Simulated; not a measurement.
# Pnma (COD entry) SnSO4, displaced supercell (96 atoms) in motion, part 3 of 3

Aim: follow Pnma (COD entry) SnSO4, displaced supercell (96 atoms) for a short time with forces from DFT, then look at structure and electrons in the last frame.

Kohn-Sham DFT, PBE, PAW (set soft_2), plane waves.

The cell: 16 Sn, 16 S and 64 O. Only the Γ point is sampled, in a cell whose shortest periodic width is 9 Å.

So far. Step 3 (Dynamics at 400 K): Over the second half of 190 fs the temperature averages 353 K with swings of 28 K r.m.s. The conserved energy stays within 0.079 meV/atom, peak to peak. From first frame to last Sn has the largest mean square displacement, 0.10 Å² at the end; the farthest move is 0.59 Å. The run spans 0.19 ps, too short for its means to be equilibrium values.

## (5) Single point at the last frame

The last frame is solved once more, with the analyses that the dynamics left out.

The input, input.yaml:

```yaml
crystal:
  lattice:
    - [8.799, 0.0, 0.0]
    - [0.0, 10.638, 0.0]
    - [0.0, 0.0, 14.23]
  atoms:
    - { symbol: Sn, position: [0.2161, 0.16126, 0.10167] }
    - { symbol: Sn, position: [0.31164, 0.3893, 0.35004] }
    - { symbol: Sn, position: [0.81036, 0.40191, 0.39603] }
    - { symbol: Sn, position: [0.71234, 0.10746, 0.15276] }
    [... 86 atom lines left out ...]
    - { symbol: O, position: [0.91099, 0.7532, 0.61431] }
    - { symbol: O, position: [0.5831, 0.74464, 0.84911] }
    - { symbol: O, position: [0.9265, 0.99271, 0.60897] }
    - { symbol: O, position: [0.57469, 0.51666, 0.85884] }
    - { symbol: O, position: [0.06323, 0.72838, 0.90286] }
    - { symbol: O, position: [0.41469, 0.75626, 0.6558] }
kpoints:
  mp_grid: { grid: [1, 1, 1] }
hamiltonian:
  xc: pbe
scf:
  occupations: { method: fermi_dirac, width: 0.05 }
output:
  forces: true
  stress: true
  populations: true
  dos:
    method: { smearing: { sigma: 0.08 } }
    de: 0.1
    projected: { site_lists: { O: [O], S: [S], Sn: [Sn] } }
  eigenvalues: true
  write_density: true
  write_potential: true
  volumetric_format: npy
```

Started as:

```sh
$ dft run input.yaml --threads 4 --pin off --max-ram 8192MiB --backend cpu --events-out ev --progress --plain --runs-dir out
```

Numbers of over 12 decimals in the logs are rounded to 6 here.

What it wrote:

```text
[...]
Crystal: 96 atoms, lattice volume = 1331.982 Å³
Basis set: ecut = 420 eV, 25989 PW (Γ), exchange–correlation on 120×144×192 points (8 copies of the dense FFT grid, shifted against one another)
Bands: 448, of which v1, the nominal top of the filled ones, is band 352 counted from 1 (351 counted from 0)
Symmetry: 1 space group operations
[...]
k-points: 1
[...]
SCF iter   1: F=—  HF=-147101.788542 eV  |F-HF|=—  |Δ(HF+E_count)|=         —  Δρ=3.02e-3  dr2=1.43e-1  ethr=1.77e-3  ⟨swp⟩=5.0  Hψ=1957  notcnv=0  defer=58
[...]
SCF iter   9: F=-147101.737225 eV  HF=-147101.737225 eV  |F-HF|=3.15e-8  |Δ(HF+E_count)|=   1.34e-7  Δρ=1.31e-6  dr2=2.37e-8  ethr=1.42e-11  ⟨swp⟩=16.0  Hψ=3734  notcnv=0
SCF 1 converged in 9 iterations: F = -147101.737225 eV  dr2 = 2.37e-8
[...]
SCF converged after 9 iterations
Free energy (F): -147101.737225 eV
[...]
Internal energy: -147101.737225 eV  (E = F + TS)
E sigma→0 (E₀):  -147101.737225 eV
Fermi energy:    7.382500 eV
[...]
--- Forces (eV/Å), atoms counted from 1 ---
  atom   1  Sn    -0.08499887    -0.39811088    -0.05489460
  atom   2  Sn    -0.43194082     0.50889115     0.35160837
  atom   3  Sn    -0.21454106     0.02995519    -0.29490331
  atom   4  Sn     0.36517283     0.07139701    -0.04565205
  atom   5  S     -1.67535395     0.49739683    -0.60252312
  atom   6  S      2.24716861     0.95316272    -0.87834530
  atom   7  S      0.94162959    -1.41548482    -0.74788045
  atom   8  S      1.33737552     0.01385974    -3.48829811
  atom   9  O     -1.18624433     0.00029292    -0.60017808
  atom  10  O      0.22442630     0.28934831     0.03677153
  atom  11  O      0.49067231     0.30816478     1.06301323
  atom  12  O     -2.02936737    -0.23823624     1.35906046
  atom  13  O      1.13689524    -0.03210484    -0.06966740
  atom  14  O     -0.76092517     0.51344748     0.04961120
[...]
atom  95  O      0.69348206     0.32874923     0.55501076
  atom  96  O      0.38319205    -0.89937867     0.87150283
  max |Σ_I F_I| component: 3.99e-5 eV/Å
--- Stress (GPa, compression-positive) ---
        2.931015      -0.154964       0.620886
       -0.154964       3.326046       0.324492
        0.620886       0.324492       2.512023
  P = ⅓ Tr σ = 2.9230 GPa (29.230 kbar)
--- Band table (eV) ---
[...]
--- Löwdin populations: 96 sites ---
  site symbol       q [e]
     0     Sn     12.9455
     1     Sn     12.9285
     2     Sn     12.9097
[...]
95      O      6.7154
  spilling = 0.013512 (of n_electrons = 704.000000)
```

Elapsed: 27 s, on 4 threads of Arm Neoverse V2, shared host; peak memory 1.9 GiB.

Numbers from this run:

```
free energy                                      : -147101.7372 eV
free energy per atom                             : -1532.3098 eV/atom
SCF cycles                                       : 9
pressure                                         : 2.923 GPa
r.m.s. force component                           : 0.9789 eV/Å
longest force                                    : 3.824 eV/Å
Fermi energy                                     : 7.382 eV
gap (highest filled to lowest empty level) : 3.608 eV
spilling of the projection                       : 0.01351
```

Length of the force by element:

| element | coordination | atoms | mean length of the force (eV/Å) | spread | least | most |
| --- | --- | --- | --- | --- | --- | --- |
| O | all | 64 | 1.33 | 0.648 | 0.189 | 3.23 |
| S | all | 16 | 2.77 | 0.693 | 1.71 | 3.82 |
| Sn | all | 16 | 0.583 | 0.267 | 0.279 | 1.34 |

Löwdin charges by element (they lack the spilled electrons, 0.099 e an atom on average):

| element | coordination | atoms | mean charge (e) | spread | least | most |
| --- | --- | --- | --- | --- | --- | --- |
| O | all | 64 | -0.733 | 0.0201 | -0.787 | -0.697 |
| S | all | 16 | 2.45 | 0.0334 | 2.39 | 2.50 |
| Sn | all | 16 | 1.07 | 0.0209 | 1.01 | 1.10 |

Density of states as counts of states in windows of 1 eV (from the Fermi level), total and the larger projections:

| from (eV) | to (eV) | total | O p | Sn p | S p | Sn s | O s |
| --- | --- | --- | --- | --- | --- | --- | --- |
| -14 | -13 | 0.0 | 0.0 | 0.0 | 0.0 | 0.0 | 0.0 |
| -13 | -12 | 1.9 | 0.8 | 0.0 | 0.0 | 0.3 | 0.5 |
| -12 | -11 | 16.7 | 6.9 | 0.8 | 0.1 | 1.0 | 5.5 |
| -11 | -10 | 13.4 | 5.5 | 0.6 | 0.1 | 0.5 | 4.9 |
| -10 | -9 | 17.6 | 9.9 | 0.5 | 2.2 | 2.7 | 2.0 |
| -9 | -8 | 57.5 | 34.3 | 1.4 | 10.1 | 2.1 | 8.7 |
| -8 | -7 | 40.0 | 23.1 | 0.7 | 4.9 | 5.3 | 5.2 |
| -7 | -6 | 16.9 | 11.2 | 1.0 | 0.6 | 2.9 | 0.9 |
| -6 | -5 | 60.8 | 51.9 | 4.4 | 0.5 | 1.0 | 0.8 |
| -5 | -4 | 64.0 | 57.7 | 1.5 | 0.7 | 1.3 | 0.5 |
| -4 | -3 | 54.1 | 46.8 | 1.1 | 0.3 | 4.7 | 0.4 |
| -3 | -2 | 67.6 | 57.6 | 1.5 | 0.2 | 7.1 | 0.3 |
| -2 | -1 | 5.5 | 3.3 | 0.3 | 0.0 | 1.7 | 0.0 |
| -1 | 1 | 0.0 | 0.0 | 0.0 | 0.0 | 0.0 | 0.0 |
| 1 | 2 | 4.7 | 0.2 | 3.6 | 0.1 | 0.0 | 0.6 |
| 2 | 3 | 27.7 | 2.0 | 21.5 | 1.0 | 0.1 | 2.0 |
| 3 | 4 | 45.7 | 5.3 | 34.6 | 1.6 | 0.2 | 2.1 |
| 4 | 5 | 19.9 | 3.1 | 12.9 | 1.1 | 0.2 | 0.9 |

The curve was stored every 0.10 eV, coarse against its broadening of 0.08 eV, so these counts are rough.

Between -26 and -14 eV lie 288 more states.

The levels nearest the highest filled one (over half full), pooled over k-points and spins:

| level less the highest filled one (eV) | occupation |
| --- | --- |
| -0.400 | 2 |
| -0.350 | 2 |
| -0.267 | 2 |
| -0.208 | 2 |
| -0.0841 | 2 |
| 0 | 2 |
| 3.61 | 0 |
| 3.71 | 0 |
| 3.79 | 0 |
| 3.92 | 0 |
| 4.08 | 0 |
| 4.10 | 0 |

Valence density in the ac plane at fractional y = 0.118, with atoms of Sn and S and O within 0.2 Å of it. It is the smooth field of the valence electrons, not physical close to the nuclei.

Values in units of 1e0 e/Å³, 13 rows by 16 columns, each cell a mean:
```
0.2 0.2 0.1 0.0 0.1 1.0 4.5 3.1 0.9 0.9 2.9 4.1 0.9 0.1 0.0 0.1
0.8 0.8 0.6 0.2 0.1 0.2 0.7 0.8 0.9 0.8 0.7 0.3 0.1 0.5 1.3 1.2
0.7 1.4 4.2 3.3 0.4 0.0 0.0 0.0 0.1 0.2 0.1 0.0 0.1 1.3 3.8 2.0
0.1 0.3 1.1 0.8 0.1 0.0 0.0 0.0 0.0 0.1 0.3 0.4 0.2 0.1 0.1 0.1
0.1 0.3 1.6 2.8 0.8 0.1 0.1 0.1 0.1 0.4 3.9 8.8 2.5 0.3 0.1 0.1
0.1 0.5 3.7 6.9 1.7 0.2 0.1 0.0 0.0 0.2 0.9 1.7 0.6 0.1 0.1 0.1
0.0 0.1 0.1 0.2 0.1 0.3 1.3 1.4 0.4 0.5 2.3 4.6 1.4 0.1 0.0 0.0
0.3 0.5 0.3 0.1 0.1 0.5 3.2 3.5 1.4 0.8 1.3 1.2 0.4 0.1 0.1 0.1
1.3 0.8 1.2 0.7 0.2 0.1 0.1 0.1 0.3 0.5 0.4 0.1 0.1 0.5 2.8 2.7
0.5 0.7 3.2 4.7 1.0 0.1 0.0 0.0 0.0 0.1 0.1 0.1 0.1 0.4 1.9 1.7
0.0 0.1 0.4 0.6 0.3 0.1 0.1 0.0 0.1 0.2 2.0 6.1 2.5 0.3 0.1 0.0
0.1 0.2 1.3 3.9 2.0 0.3 0.1 0.1 0.0 0.2 1.4 4.1 1.8 0.2 0.1 0.1
0.0 0.1 0.3 0.6 0.4 0.2 0.2 0.2 0.1 0.1 0.6 0.9 0.2 0.0 0.0 0.0
```
Columns run along a (8.8 Å), rows up along c (14.2 Å). Atoms in or near the plane, at fractional coordinates: Sn at (0.71, 0.15), S at (0.08, 0.34), S at (0.58, 0.41), O at (0.92, 0.31), O at (0.43, 0.44), O at (0.19, 0.27), O at (0.70, 0.48), Sn at (0.20, 0.59), Sn at (0.70, 0.64), S at (0.05, 0.86), S at (0.57, 0.90), O at (0.90, 0.82), O at (0.41, 0.95), O at (0.17, 0.78) and more.

Electrostatic potential energy in the ac plane at fractional y = 0.118, with atoms of Sn and S and O within 0.2 Å of it. With pseudopotentials it is smooth inside the atoms' cores, unlike the true potential.

Values in eV, 13 rows by 16 columns, each cell a mean:
```
  6   6   9  10  11   0 -29 -23 -10 -15 -26 -27   2  12  11   9
-29 -29  -8   8  11  11   4  -3 -26 -28 -14   7  11   8  -4 -12
-11 -17 -30 -21   9  12  12  10   8   7   9  11  11  -2 -23 -13
 11   9  -1   1  10  11  12  12  11   9   4   1   4   9  11  11
  9   1  -3  -1  -4   6  11  11   9  -3   0   9  -5   0   9  11
  8  -3  -1   5  -6   2  10  11   9   4  -3  -2  -2   6  10  11
 11   9   6   4   7   8  -2  -3   4   0 -16 -29  -5  11  12  12
  1  -5   2   9  11   7 -18 -24 -29 -31 -28  -6   8  12  12   9
-29 -31 -25   0  10  12  11   9  -1  -7   1   9  12   8 -14 -19
  4  -2 -24 -31   1  12  12  12  11  10   8   7   8   8  -7  -6
 11   9   4  -1   3   8  11  12  10   3  -4   3  -3   0   9  11
 10   4  -8   4  -7   0   9  11  10   4  -4   0  -4   2  10  11
 11   9   2  -1   0   7  10  11  11  10   4   0   8  11  12  12
```
Columns run along a (8.8 Å; values clipped at the 3rd and 97th percentile), rows up along c (14.2 Å). Atoms in or near the plane, at fractional coordinates: Sn at (0.71, 0.15), S at (0.08, 0.34), S at (0.58, 0.41), O at (0.92, 0.31), O at (0.43, 0.44), O at (0.19, 0.27), O at (0.70, 0.48), Sn at (0.20, 0.59), Sn at (0.70, 0.64), S at (0.05, 0.86), S at (0.57, 0.90), O at (0.90, 0.82), O at (0.41, 0.95), O at (0.17, 0.78) and more.

Mean Löwdin charges: O -0.73, S +2.45, Sn +1.07 e (they miss 1.4 % of the electrons, so they add up to more than the cell's charge). The largest share in the top eV of filled states is O p (83 % of the projected weight), and in the lowest eV of empty states Sn p (79 % of the projected weight).

Local excerpt of 9 atoms (numbers count through the whole input) about S77, whose charge lies farthest from its element's mean; x, y, z are measured from there.

```csv
atom,x,y,z,distance (Å),Löwdin charge (e),Fx,Fy,Fz (eV/Å)
S77,0.00,0.00,0.00,0.00,2.39,-1.56,-2.26,-1.81
O95,-0.04,1.21,0.86,1.48,-0.71,0.69,0.33,0.56
O85,1.16,0.07,-0.99,1.52,-0.73,-0.42,0.03,0.97
O81,-1.33,-0.05,-0.75,1.53,-0.77,1.32,-0.23,0.95
O89,0.15,-1.33,0.81,1.57,-0.70,-0.09,2.57,-0.86
O83,0.19,2.61,-1.88,3.22,-0.73,0.83,0.53,0.59
Sn26,1.86,-2.71,0.09,3.29,1.09,0.15,0.08,0.22
Sn74,1.66,2.92,0.09,3.36,1.09,0.65,-0.10,0.38
O35,-0.04,-2.75,-2.02,3.41,-0.76,-0.28,-0.26,-0.12
```

## (6) Outcome

| Property | Result |
| --- | --- |
| mean temperature, second half | 352.5 K |
| temperature swing, second half | 28.01 K |
| mean pressure, second half | 2.808 GPa |
| slope of the conserved energy against time, by least squares | 0.1603 meV/atom/ps |
| free energy per atom | -1532.3098 eV/atom |
| density | 4.284 g/cm³ |
| pressure | 2.923 GPa |
| r.m.s. force component | 0.9789 eV/Å |
| gap (highest filled to lowest empty level) | 3.608 eV |
| wall time of the 3 DFT runs | 32 min |

In words: Over the second half of 190 fs the temperature averages 353 K with swings of 28 K r.m.s. The conserved energy stays within 0.079 meV/atom, peak to peak. The run spans 0.19 ps, too short for its means to be equilibrium values. Between filled and empty levels lie 3.61 eV at Γ alone; the mesh holds the band edges only if they fold onto it, so the gap at this level can be narrower or closed, while semilocal functionals tend to narrow gaps against experiment.

What to keep in mind: The published positions, changed by the recipe (random displacements or longer bonds to H), lie far from the minimum at this level of theory. The pressure of 2.9 GPa is that of one thermal frame at a volume set beforehand, without the kinetic term.

[Logs are printed without paths, hosts, clocks, repeated set-up lines and the standing remarks that a program may print on its own settings, such as how far it seeks lower states.]

[Hosts, paths, dates, database ids (printed as entryN), source tags and the programs' standing remarks are cut or masked in the printed files.]
